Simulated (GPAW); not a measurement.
# YN (P6_3/mmc): G0W0 on several meshes in GPAW

Aim: the GW shift of YN (P6_3/mmc) against the k mesh.

Calculated with GPAW 26.7.0; LDA and many-body steps on it, plane waves.

This is a report of a sequence of runs, with most program output left out.

**1. The starting structure**

It takes space group P6_3/mmc (No. 194, hexagonal). The conventional cell has a = 4.040 Å, b = 4.040 Å, c = 4.930 Å, α = 90.00°, β = 90.00°, γ = 120.00°. Nearest to Y lie 5 N at 2.33 to 2.46 Å. Nearest to N lie 5 Y at 2.33 to 2.46 Å. Farther neighbours and most contacts between anions are not listed.

Coordinates:

```cif
data_structure
_symmetry_space_group_name_H-M 'P6_3/mmc'
_symmetry_Int_Tables_number 194
_cell_length_a 4.0399
_cell_length_b 4.0399
_cell_length_c 4.9298
_cell_angle_alpha 90.000
_cell_angle_beta 90.000
_cell_angle_gamma 120.000
_cell_volume 69.68
loop_
_atom_site_label
_atom_site_type_symbol
_atom_site_symmetry_multiplicity
_atom_site_Wyckoff_symbol
_atom_site_fract_x
_atom_site_fract_y
_atom_site_fract_z
_atom_site_occupancy
Y1 Y 2 d 0.33333 0.66667 0.75000 1
N1 N 2 c 0.33333 0.66667 0.25000 1
```

The cell and positions are those that the Materials Project relaxed with its own functionals (PBE, PBE+U or r2SCAN), kept fixed. This is not the form that YN usually takes at ambient conditions.

**2. Empty states on the mesh, 3×3×4 mesh, 244 bands**

This step: GPAW 26.7.0; DFT, LDA, plane waves, PAW.

The sums over transitions need many empty states on a uniform mesh; this step solves for them.

Input file run.py:

```python
import json
import numpy as np
from gpaw.mpi import world
from gpaw import GPAW

calc = GPAW('gs.gpw').fixed_density(kpts={'size': (3, 3, 4), 'gamma': True},
    parallel={'domain': 1, 'band': 1},
    txt='nscf.txt')
calc.diagonalize_full_hamiltonian(nbands=244)
calc.write('full.gpw', mode='all')
res = {}
kpts = calc.get_ibz_k_points()
res['kpts'] = kpts
res['eigenvalues'] = [calc.get_eigenvalues(kpt=k) for k in range(len(kpts))]
res['n_electrons'] = calc.get_number_of_electrons()

if world.rank == 0:
    with open('result.json', 'w') as f:
        json.dump(res, f, default=lambda x: x.tolist())
```

Run with:

```
> mpirun -n 4 gpaw python run.py
```

Wall time 36 s (4 MPI ranks of Arm Neoverse V2, shared host); peak memory 2.4 GiB; 2.4 min of CPU time.

Numbers from this step:

```yaml
gap: 0.6500 eV
k_of_the_valence_top: 0, 0, 0
k_of_the_conduction_bottom: 0.3333, 0.3333, 0
least_direct_gap: 0.9139 eV
k_points_computed: 10
lowest_point_of_the_top_converged_band_above_the_valence_top: 114.0091 eV
```

On this mesh the gap is 0.650 eV.

**3. 3×3×4**

Now the one-shot GW correction: screening in the RPA, then the self-energy of the levels asked for.

This step: G0W0 on LDA, plane waves, PAW.

Input file run.py:

```python
import json
import numpy as np
from gpaw.mpi import world
from gpaw.response.g0w0 import G0W0

gw = G0W0('full.gpw',
    filename='gw',
    kpts=[0, 7],
    bands=(14, 18),
    ecut=78,
    nbands=108,
    integrate_gamma='WS',
    ppa=True)
gw.calculate()
res = {mode: {k: v for k, v in r.items() if k != 'sigma_eskwn'}
       for mode, r in gw.all_results.items()}

if world.rank == 0:
    with open('result.json', 'w') as f:
        json.dump(res, f, default=lambda x: x.tolist())
```

Run with:

```
> mpirun -n 4 gpaw python run.py
```

Run time: 25 s. Hardware: 4 MPI ranks; peak memory 1.3 GiB.

This step gave:

```
G0W0 gap on the points computed              : 1.339 eV
least direct G0W0 gap on the computed points : 1.642 eV
Z at the valence top                         : 0.7756
Z at the conduction bottom                   : 0.8209
starting gap on the mesh                     : 0.6500 eV
k of the valence top                         : 0, 0, 0
k of the conduction bottom                   : 0.3333, 0.3333, 0
```

The gap on the mesh goes from 0.65 eV to 1.34 eV, a correction of +0.69 eV.

**4. Empty states on the mesh, 3×3×2 mesh, 118 bands**

This step: DFT, LDA, plane waves, PAW.

Input file run.py:

```python
import json
import numpy as np
from gpaw.mpi import world
from gpaw import GPAW

calc = GPAW('gs.gpw').fixed_density(kpts={'size': (3, 3, 2), 'gamma': True},
    nbands=137,
    convergence={'bands': 118},
    txt='nscf.txt')
calc.write('full.gpw', mode='all')
res = {}
kpts = calc.get_ibz_k_points()
res['kpts'] = kpts
res['eigenvalues'] = [calc.get_eigenvalues(kpt=k) for k in range(len(kpts))]
res['n_electrons'] = calc.get_number_of_electrons()

if world.rank == 0:
    with open('result.json', 'w') as f:
        json.dump(res, f, default=lambda x: x.tolist())
```

Run with:

```
> mpirun -n 4 gpaw python run.py
```

It took 13 s on 4 MPI ranks; peak memory 0.76 GiB; 52 s of CPU time.

Numbers from this step:

```
gap                                                           : 0.6500 eV
k of the valence top                                          : 0, 0, 0
k of the conduction bottom                                    : 0.3333, 0.3333, 0
least direct gap                                              : 0.9139 eV
k points computed                                             : 6
lowest point of the top converged band, above the valence top : 64.1497 eV
```

On this mesh the gap is 0.650 eV.

**5. 3×3×2**

This step: G0W0 on LDA, plane waves, PAW.

Input file run.py:

```python
import json
import numpy as np
from gpaw.mpi import world
from gpaw.response.g0w0 import G0W0

gw = G0W0('full.gpw',
    filename='gw',
    kpts=[0, 4],
    bands=(14, 18),
    ecut=78,
    nbands=108,
    integrate_gamma='WS',
    ppa=True)
gw.calculate()
res = {mode: {k: v for k, v in r.items() if k != 'sigma_eskwn'}
       for mode, r in gw.all_results.items()}

if world.rank == 0:
    with open('result.json', 'w') as f:
        json.dump(res, f, default=lambda x: x.tolist())
```

Run with:

```
> mpirun -n 4 gpaw python run.py
```

Run time: 11 s. Hardware: 4 MPI ranks; peak memory 1.2 GiB.

This step gave:

```yaml
g0w0_gap_on_the_points_computed: 1.247 eV
least_direct_g0w0_gap_on_the_computed_points: 1.567 eV
z_at_the_valence_top: 0.7699
z_at_the_conduction_bottom: 0.8162
starting_gap_on_the_mesh: 0.6500 eV
k_of_the_valence_top: 0, 0, 0
k_of_the_conduction_bottom: 0.3333, 0.3333, 0
```

Against G0W0 in GPAW (3×3×4 mesh, 108 bands, screening to 78 eV, Godby-Needs plasmon pole), the gap moves by −0.091 eV.

**6. Side by side**

Times are wall times on 4 MPI ranks of Arm Neoverse V2, shared host, good to a factor of about two.

| run | mesh | bands | screening cutoff (eV) | DFT gap (eV) | gap on the mesh (eV) | direct (eV) | time |
| --- | --- | --- | --- | --- | --- | --- | --- |
| 3×3×4 | 3×3×4 | 108 | 78 | 0.650 | 1.339 | 1.642 | 25 s |
| 3×3×2 | 3×3×2 | 108 | 78 | 0.650 | 1.247 | 1.567 | 11 s |

**7. Outcome**

```
3×3×4        : 1.339 eV
3×3×2        : 1.247 eV
known limits : not at the basis limit; no spin-orbit coupling; coarse k mesh
```

3×3×2: −0.091 eV against 3×3×4. Bands and cutoff are finite, so the gap is not at the basis limit. The miss can reach some tenths of an eV and take either sign; the mesh is an error of its own. These stock PAW sets were not made for GW. In the G0W0 runs levels were corrected at 2 k points alone, so a gap called «on the mesh» is the least over those, and an edge elsewhere would be missed. The 3×3×4 mesh is coarse for this cell, which bears on the long-range parts of exchange and screening. The many-body steps are scalar-relativistic: spin-orbit coupling is not in them.

[Paths, hosts, dates, memory and timing lines, banners, echoed tables and standing remarks are left out of the program output.]

[Logs are printed without paths, hosts, clocks, repeated set-up lines and the standing remarks that a program may print on its own settings, such as how far it seeks lower states.]

[Runs of the session that timed out or met a known fault of the program may be left out.]

[Hosts, paths, dates, database ids (printed as entryN), source tags and the programs' standing remarks are cut or masked in the printed files.]
